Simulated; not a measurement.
# ZnSe (Stilleite): band edges against volume, part 2 of 3

How do the gap and the masses of ZnSe (Stilleite) follow its volume?

DFT r2SCAN, spin-orbit coupling, plane waves, PAW; PAW set soft_1.

So far, gap on the ground-state mesh (eV): step 2 (tight relaxation) 1.74; step 4 (band edges, V/V0 = 1) 1.74; step 6 (band edges, V/V0 = 0.98) 1.83; step 8 (band edges, V/V0 = 1.02) 1.65; step 10 (band edges, V/V0 = 0.96) 1.92.

**11. Cell, V/V0 = 1.04**

The cell differs from the one that the last finished run ended in (a 3.953 → 4.060 Å, b 3.953 → 4.060 Å, c 3.953 → 4.060 Å).

Input file input.yaml:

```yaml
crystal:
  lattice:
    - [0.0, 2.8707236392, 2.8707236392]
    - [2.8707236392, 0.0, 2.8707236392]
    - [2.8707236392, 2.8707236392, 0.0]
  atoms:
    - { symbol: Zn, position: [0.0, 0.0, 0.0] }
    - { symbol: Se, position: [0.75, 0.75, 0.75] }
kpoints:
  mp_grid: { grid: [6, 6, 6] }
hamiltonian:
  xc: r2scan
  pseudopotentials: { kind: paw_fr, paw: { folder: soft_1 } }
scf:
  occupations: { method: gaussian, width: 0.02 }
output:
  forces: true
  stress: true
  eigenvalues: true
magnetization:
  noncollinear: true
  spin_orbit: true
```

Launch:

```console
> dft run input.yaml --threads 4 --pin off --max-ram 9216MiB --backend cpu --events-out ev --progress --plain --runs-dir out
```

Numbers of over 12 decimals in the logs are rounded to 6 here.

Log:

```text
[...]
Crystal: 2 atoms, lattice volume = 47.316 Å³
Basis set: ecut = 500 eV, 1243 PW (Γ), exchange–correlation on 120×120×120 points (64 copies of the dense FFT grid, shifted against one another)
Bands: 36, of which v1, the nominal top of the filled ones, is band 28 counted from 1 (27 counted from 0)
[...]
k-point 0: bands = [... 24 lower, 5.8376, 5.8376, 5.8376, 5.8376, 7.4113, 7.4113, 11.9513, 11.9513, ... 4 higher]
  k-point 1: bands = [... 24 lower, 5.3643, 5.3643, 5.5903, 5.6014, 8.6336, 8.6336, 12.0388, 12.0388, ... 4 higher]
  k-point 2: bands = [... 24 lower, 4.9546, 4.9546, 5.1759, 5.1868, 8.8220, 8.8220, 12.6552, 12.6552, ... 4 higher]
  k-point 15: bands = [... 24 lower, 3.0854, 3.2276, 3.3207, 3.3271, 10.5665, 10.5892, 10.8420, 10.9414, ... 4 higher]
[key lines of the parts left out:]
SCF converged after 8 iterations
Magnetization: |M| = 0.0000 μB,  M = (+0.0000, +0.0000, +0.0000) μB
Free energy (F): -8799.980897 eV
Fermi energy:    6.624538 eV
P = ⅓ Tr σ = -2.3507 GPa (-23.507 kbar)
```

It took 24 s on 4 threads of Intel Xeon at 2.50GHz (Skylake/Cascade Lake), shared host; peak memory 0.71 GiB.

The pressure is -2.35 GPa.

The run ends at a pressure of -2.35 GPa.

**12. Band edges, V/V0 = 1.04**

input.yaml, the sections that differ from step 11:

```yaml
scf:
  occupations: { method: gaussian, width: 0.01 }
  n_extra_bands: 16
output:
  eigenvalues: true
  eigenstates:
    kpoints:
      - [0.0, 0.0, 0.0]
      - [0.0, 0.003655119, 0.003655119]
      - [0.003655119, 0.0, 0.003655119]
      - [0.003655119, 0.003655119, 0.0]
      - [0.002584559, 0.002584559, 0.005169119]
      - [-0.002584559, 0.002584559, 0.0]
      - [0.002584559, 0.005169119, 0.002584559]
      - [-0.002584559, 0.0, 0.002584559]
      [... 98 more points cut here ...]
checkpoint:
  read: start.run
  write: ck
  compress: false
  write_wavefunctions: false
  write_every: 100000
# crystal, kpoints, hamiltonian, magnetization: as in step 11
```

Log:

```text
[...]
Crystal: 2 atoms, lattice volume = 47.316 Å³
Basis set: ecut = 500 eV, 1243 PW (Γ), exchange–correlation on 120×120×120 points (64 copies of the dense FFT grid, shifted against one another)
Bands: 44, of which v1, the nominal top of the filled ones, is band 28 counted from 1 (27 counted from 0)
Symmetry: 24 space group operations + 24 with time reversal
[...]
k-point 0: bands = [... 24 lower, 5.8376, 5.8376, 5.8376, 5.8376, 7.4113, 7.4113, 11.9513, 11.9513, ... 12 higher]
  k-point 1: bands = [... 24 lower, 5.3644, 5.3644, 5.5903, 5.6014, 8.6336, 8.6336, 12.0388, 12.0388, ... 12 higher]
  k-point 2: bands = [... 24 lower, 4.9546, 4.9546, 5.1759, 5.1868, 8.8220, 8.8220, 12.6552, 12.6552, ... 12 higher]
  k-point 15: bands = [... 24 lower, 3.0854, 3.2277, 3.3208, 3.3271, 10.5665, 10.5892, 10.8420, 10.9414, ... 12 higher]
[key lines of the parts left out:]
SCF converged after 3 iterations
Magnetization: |M| = 0.0000 μB,  M = (+0.0000, +0.0000, +0.0000) μB
Free energy (F): -8799.980897 eV
Fermi energy:    6.624487 eV
```

Run time: 49 s. Hardware: 4 threads; peak memory 0.76 GiB.

Principal masses from central differences at 0.008 and 0.03 1/Å; none where several bands meet, where no mass tensor could be fitted or where the gap at the point is too small for a parabola. Band extrema:

```tsv
band	point	k1	k2	k3	valleys in the zone	degeneracy	E - E_VBM (eV)	direct gap there (eV)	m1 (m_e)	m2 (m_e)	m3 (m_e)	DOS mass of one valley (m_e)	conductivity mass (m_e)	non-parabolicity (1/eV)
conduction	Γ	0	0	0	1	2	1.574	1.574	0.116	0.116	0.116	0.116	0.116	0.64
valence	Γ	0	0	0	1	4	0	1.574	-	-	-	-	-	-
```

The gap is 1.574 eV, -165 meV against the first member of the series.

**13. Cell, V/V0 = 0.94**

The cell differs from the one that the last finished run ended in (a 4.060 → 3.925 Å, b 4.060 → 3.925 Å, c 4.060 → 3.925 Å).

input.yaml, the sections that differ from step 12:

```yaml
crystal:
  lattice:
    - [0.0, 2.7755958128, 2.7755958128]
    - [2.7755958128, 0.0, 2.7755958128]
    - [2.7755958128, 2.7755958128, 0.0]
  atoms:
    - { symbol: Zn, position: [0.0, 0.0, 0.0] }
    - { symbol: Se, position: [0.75, 0.75, 0.75] }
scf:
  occupations: { method: gaussian, width: 0.02 }
output:
  forces: true
  stress: true
  eigenvalues: true
# kpoints, hamiltonian, magnetization: as in step 12
# checkpoint: removed
```

Log:

```text
[...]
Crystal: 2 atoms, lattice volume = 42.766 Å³
Basis set: ecut = 500 eV, 1067 PW (Γ), exchange–correlation on 120×120×120 points (64 copies of the dense FFT grid, shifted against one another)
Bands: 36, of which v1, the nominal top of the filled ones, is band 28 counted from 1 (27 counted from 0)
[...]
k-point 1: bands = [... 24 lower, 6.7002, 6.7002, 6.9261, 6.9398, 10.4014, 10.4014, 13.5474, 13.5474, ... 4 higher]
  k-point 2: bands = [... 24 lower, 6.2159, 6.2159, 6.4364, 6.4498, 10.4282, 10.4282, 14.0467, 14.0467, ... 4 higher]
  k-point 15: bands = [... 24 lower, 4.0494, 4.1762, 4.2532, 4.2533, 11.8820, 11.9030, 12.4573, 12.5448, ... 4 higher]
[key lines of the parts left out:]
SCF converged after 8 iterations
Magnetization: |M| = 0.0000 μB,  M = (+0.0000, +0.0000, +0.0000) μB
Free energy (F): -8799.957669 eV
Fermi energy:    8.228256 eV
P = ⅓ Tr σ = 4.6069 GPa (46.069 kbar)
```

Elapsed: 20 s, on 4 threads; peak memory 0.68 GiB.

The pressure is 4.61 GPa.

The run ends at a pressure of 4.61 GPa.

**14. Band edges, V/V0 = 0.94**

input.yaml, the sections that differ from step 13:

```yaml
scf:
  occupations: { method: gaussian, width: 0.01 }
  n_extra_bands: 16
output:
  eigenvalues: true
  eigenstates:
    kpoints:
      - [0.0, 0.0, 0.0]
      - [0.0, 0.003533998, 0.003533998]
      - [0.003533998, 0.0, 0.003533998]
      - [0.003533998, 0.003533998, 0.0]
      - [0.002498914, 0.002498914, 0.004997828]
      - [-0.002498914, 0.002498914, 0.0]
      - [0.002498914, 0.004997828, 0.002498914]
      - [-0.002498914, 0.0, 0.002498914]
      [... 98 more points cut here ...]
checkpoint:
  read: start.run
  write: ck
  compress: false
  write_wavefunctions: false
  write_every: 100000
# crystal, kpoints, hamiltonian, magnetization: as in step 13
```

Log:

```text
[...]
Crystal: 2 atoms, lattice volume = 42.766 Å³
Basis set: ecut = 500 eV, 1067 PW (Γ), exchange–correlation on 120×120×120 points (64 copies of the dense FFT grid, shifted against one another)
Bands: 44, of which v1, the nominal top of the filled ones, is band 28 counted from 1 (27 counted from 0)
Symmetry: 24 space group operations + 24 with time reversal
[...]
k-point 0: bands = [... 24 lower, 7.2240, 7.2240, 7.2240, 7.2240, 9.2324, 9.2324, 13.2909, 13.2909, ... 12 higher]
  k-point 1: bands = [... 24 lower, 6.7003, 6.7003, 6.9261, 6.9398, 10.4014, 10.4014, 13.5474, 13.5474, ... 12 higher]
  k-point 2: bands = [... 24 lower, 6.2160, 6.2160, 6.4364, 6.4499, 10.4282, 10.4282, 14.0467, 14.0467, ... 12 higher]
  k-point 15: bands = [... 24 lower, 4.0494, 4.1763, 4.2532, 4.2534, 11.8820, 11.9030, 12.4573, 12.5448, ... 12 higher]
[key lines of the parts left out:]
SCF converged after 3 iterations
Magnetization: |M| = 0.0000 μB,  M = (+0.0000, +0.0000, +0.0000) μB
Free energy (F): -8799.957669 eV
Fermi energy:    8.228230 eV
```

Wall time 42 s (4 threads); peak memory 0.71 GiB.

Principal masses from central differences at 0.008 and 0.03 1/Å; none where several bands meet, where no mass tensor could be fitted or where the gap at the point is too small for a parabola. Band extrema:

```tsv
band	point	k1	k2	k3	valleys in the zone	degeneracy	E - E_VBM (eV)	direct gap there (eV)	m1 (m_e)	m2 (m_e)	m3 (m_e)	DOS mass of one valley (m_e)	conductivity mass (m_e)	non-parabolicity (1/eV)
conduction	Γ	0	0	0	1	2	2.009	2.009	0.132	0.132	0.132	0.132	0.132	-
valence	Γ	0	0	0	1	4	0	2.009	-	-	-	-	-	-
```

The gap is 2.009 eV, +270 meV against the first member of the series.

**15. Cell, V/V0 = 1.06**

The cell differs from the one that the last finished run ended in (a 3.925 → 4.086 Å, b 3.925 → 4.086 Å, c 3.925 → 4.086 Å).

input.yaml, the sections that differ from step 14:

```yaml
crystal:
  lattice:
    - [0.0, 2.8890089962, 2.8890089962]
    - [2.8890089962, 0.0, 2.8890089962]
    - [2.8890089962, 2.8890089962, 0.0]
  atoms:
    - { symbol: Zn, position: [0.0, 0.0, 0.0] }
    - { symbol: Se, position: [0.75, 0.75, 0.75] }
scf:
  occupations: { method: gaussian, width: 0.02 }
output:
  forces: true
  stress: true
  eigenvalues: true
# kpoints, hamiltonian, magnetization: as in step 14
# checkpoint: removed
```

Log:

```text
[...]
Crystal: 2 atoms, lattice volume = 48.225 Å³
Basis set: ecut = 500 eV, 1243 PW (Γ), exchange–correlation on 120×120×120 points (64 copies of the dense FFT grid, shifted against one another)
Bands: 36, of which v1, the nominal top of the filled ones, is band 28 counted from 1 (27 counted from 0)
[...]
k-point 0: bands = [... 24 lower, 5.5942, 5.5942, 5.5942, 5.5942, 7.0894, 7.0894, 11.7117, 11.7117, ... 4 higher]
  k-point 1: bands = [... 24 lower, 5.1294, 5.1294, 5.3554, 5.3661, 8.3184, 8.3184, 11.7725, 11.7725, ... 4 higher]
  k-point 2: bands = [... 24 lower, 4.7326, 4.7326, 4.9542, 4.9646, 8.5349, 8.5349, 12.4063, 12.4063, ... 4 higher]
  k-point 15: bands = [... 24 lower, 2.9154, 3.0601, 3.1564, 3.1635, 10.3317, 10.3561, 10.5487, 10.6488, ... 4 higher]
[key lines of the parts left out:]
SCF converged after 8 iterations
Magnetization: |M| = 0.0000 μB,  M = (+0.0000, +0.0000, +0.0000) μB
Free energy (F): -8799.964678 eV
Fermi energy:    6.341915 eV
P = ⅓ Tr σ = -3.3465 GPa (-33.465 kbar)
```

Elapsed: 22 s, on 4 threads; peak memory 0.71 GiB; 40 s of CPU time.

The pressure is -3.35 GPa.

The run ends at a pressure of -3.35 GPa.

**16. Band edges, V/V0 = 1.06**

input.yaml, the sections that differ from step 15:

```yaml
scf:
  occupations: { method: gaussian, width: 0.01 }
  n_extra_bands: 16
output:
  eigenvalues: true
  eigenstates:
    kpoints:
      - [0.0, 0.0, 0.0]
      - [0.0, 0.0036784, 0.0036784]
      - [0.0036784, 0.0, 0.0036784]
      - [0.0036784, 0.0036784, 0.0]
      - [0.002601022, 0.002601022, 0.005202044]
      - [-0.002601022, 0.002601022, 0.0]
      - [0.002601022, 0.005202044, 0.002601022]
      - [-0.002601022, 0.0, 0.002601022]
      [... 98 more points cut here ...]
checkpoint:
  read: start.run
  write: ck
  compress: false
  write_wavefunctions: false
  write_every: 100000
# crystal, kpoints, hamiltonian, magnetization: as in step 15
```

Log:

```text
[...]
Crystal: 2 atoms, lattice volume = 48.225 Å³
Basis set: ecut = 500 eV, 1243 PW (Γ), exchange–correlation on 120×120×120 points (64 copies of the dense FFT grid, shifted against one another)
Bands: 44, of which v1, the nominal top of the filled ones, is band 28 counted from 1 (27 counted from 0)
Symmetry: 24 space group operations + 24 with time reversal
[...]
k-point 0: bands = [... 24 lower, 5.5942, 5.5942, 5.5942, 5.5942, 7.0894, 7.0894, 11.7117, 11.7117, ... 12 higher]
  k-point 1: bands = [... 24 lower, 5.1295, 5.1295, 5.3554, 5.3661, 8.3184, 8.3184, 11.7725, 11.7725, ... 12 higher]
  k-point 2: bands = [... 24 lower, 4.7326, 4.7326, 4.9542, 4.9646, 8.5349, 8.5349, 12.4063, 12.4063, ... 12 higher]
  k-point 15: bands = [... 24 lower, 2.9154, 3.0601, 3.1564, 3.1635, 10.3317, 10.3561, 10.5488, 10.6488, ... 12 higher]
[key lines of the parts left out:]
SCF converged after 3 iterations
Magnetization: |M| = 0.0000 μB,  M = (+0.0000, +0.0000, +0.0000) μB
Free energy (F): -8799.964678 eV
Fermi energy:    6.341856 eV
```

Run time: 51 s. Hardware: 4 threads; peak memory 0.76 GiB.

Principal masses from central differences at 0.008 and 0.03 1/Å; none where several bands meet, where no mass tensor could be fitted or where the gap at the point is too small for a parabola. Band extrema:

```tsv
band	point	k1	k2	k3	valleys in the zone	degeneracy	E - E_VBM (eV)	direct gap there (eV)	m1 (m_e)	m2 (m_e)	m3 (m_e)	DOS mass of one valley (m_e)	conductivity mass (m_e)	non-parabolicity (1/eV)
conduction	Γ	0	0	0	1	2	1.495	1.495	0.113	0.113	0.113	0.113	0.113	0.67
valence	Γ	0	0	0	1	4	0	1.495	-	-	-	-	-	-
```

The gap is 1.495 eV, -244 meV against the first member of the series.

**17. Cell, V/V0 = 0.91**

The cell differs from the one that the last finished run ended in (a 4.086 → 3.883 Å, b 4.086 → 3.883 Å, c 4.086 → 3.883 Å).

input.yaml, the sections that differ from step 16:

```yaml
crystal:
  lattice:
    - [0.0, 2.7457483833, 2.7457483833]
    - [2.7457483833, 0.0, 2.7457483833]
    - [2.7457483833, 2.7457483833, 0.0]
  atoms:
    - { symbol: Zn, position: [0.0, 0.0, 0.0] }
    - { symbol: Se, position: [0.75, 0.75, 0.75] }
scf:
  occupations: { method: gaussian, width: 0.02 }
output:
  forces: true
  stress: true
  eigenvalues: true
# kpoints, hamiltonian, magnetization: as in step 16
# checkpoint: removed
```

Log:

```text
[...]
Crystal: 2 atoms, lattice volume = 41.401 Å³
Basis set: ecut = 500 eV, 1067 PW (Γ), exchange–correlation on 120×120×120 points (64 copies of the dense FFT grid, shifted against one another)
Bands: 36, of which v1, the nominal top of the filled ones, is band 28 counted from 1 (27 counted from 0)
[...]
k-point 1: bands = [... 24 lower, 7.1621, 7.1621, 7.3881, 7.4027, 11.0025, 11.0025, 14.0683, 14.0683, ... 4 higher]
  k-point 2: bands = [... 24 lower, 6.6516, 6.6516, 6.8720, 6.8863, 10.9744, 10.9744, 14.5195, 14.5195, ... 4 higher]
  k-point 15: bands = [... 24 lower, 4.3810, 4.5010, 4.5730, 4.5769, 12.3321, 12.3534, 12.9953, 13.0780, ... 4 higher]
[key lines of the parts left out:]
SCF converged after 8 iterations
Magnetization: |M| = 0.0000 μB,  M = (+0.0000, +0.0000, +0.0000) μB
Free energy (F): -8799.906274 eV
Fermi energy:    8.781190 eV
P = ⅓ Tr σ = 7.5438 GPa (75.438 kbar)
```

Run time: 19 s. Hardware: 4 threads; peak memory 0.67 GiB; 33 s of CPU time.

The pressure is 7.54 GPa.

The run ends at a pressure of 7.54 GPa.

**18. Band edges, V/V0 = 0.91**

input.yaml, the sections that differ from step 17:

```yaml
scf:
  occupations: { method: gaussian, width: 0.01 }
  n_extra_bands: 16
output:
  eigenvalues: true
  eigenstates:
    kpoints:
      - [0.0, 0.0, 0.0]
      - [0.0, 0.003495995, 0.003495995]
      - [0.003495995, 0.0, 0.003495995]
      - [0.003495995, 0.003495995, 0.0]
      - [0.002472042, 0.002472042, 0.004944084]
      - [-0.002472042, 0.002472042, 0.0]
      - [0.002472042, 0.004944084, 0.002472042]
      - [-0.002472042, 0.0, 0.002472042]
      [... 98 more points cut here ...]
checkpoint:
  read: start.run
  write: ck
  compress: false
  write_wavefunctions: false
  write_every: 100000
# crystal, kpoints, hamiltonian, magnetization: as in step 17
```

Log:

```text
[...]
Crystal: 2 atoms, lattice volume = 41.401 Å³
Basis set: ecut = 500 eV, 1067 PW (Γ), exchange–correlation on 120×120×120 points (64 copies of the dense FFT grid, shifted against one another)
Bands: 44, of which v1, the nominal top of the filled ones, is band 28 counted from 1 (27 counted from 0)
Symmetry: 24 space group operations + 24 with time reversal
[...]
k-point 0: bands = [... 24 lower, 7.7041, 7.7041, 7.7041, 7.7041, 9.8582, 9.8582, 13.7462, 13.7462, ... 12 higher]
  k-point 1: bands = [... 24 lower, 7.1621, 7.1621, 7.3881, 7.4027, 11.0025, 11.0025, 14.0683, 14.0683, ... 12 higher]
  k-point 2: bands = [... 24 lower, 6.6516, 6.6516, 6.8720, 6.8863, 10.9744, 10.9744, 14.5195, 14.5195, ... 12 higher]
  k-point 15: bands = [... 24 lower, 4.3810, 4.5011, 4.5730, 4.5769, 12.3321, 12.3534, 12.9953, 13.0780, ... 12 higher]
[key lines of the parts left out:]
SCF converged after 3 iterations
Magnetization: |M| = 0.0000 μB,  M = (+0.0000, +0.0000, +0.0000) μB
Free energy (F): -8799.906274 eV
Fermi energy:    8.781147 eV
```

Elapsed: 39 s, on 4 threads; peak memory 0.71 GiB.

Principal masses from central differences at 0.008 and 0.03 1/Å; none where several bands meet, where no mass tensor could be fitted or where the gap at the point is too small for a parabola. Band extrema:

```tsv
band	point	k1	k2	k3	valleys in the zone	degeneracy	E - E_VBM (eV)	direct gap there (eV)	m1 (m_e)	m2 (m_e)	m3 (m_e)	DOS mass of one valley (m_e)	conductivity mass (m_e)	non-parabolicity (1/eV)
conduction	Γ	0	0	0	1	2	2.154	2.154	0.137	0.137	0.137	0.137	0.137	-
valence	Γ	0	0	0	1	4	0	2.154	-	-	-	-	-	-
```

The gap is 2.154 eV, +415 meV against the first member of the series.

(Continued in part 3 of 3.)

[Launcher and loader lines and one remark on files are left out of these logs.]

[Logs are printed without paths, hosts, clocks, repeated set-up lines and the standing remarks that a program may print on its own settings, such as how far it seeks lower states.]

[Hosts, paths, dates, database ids (printed as entryN), source tags and the programs' standing remarks are cut or masked in the printed files.]
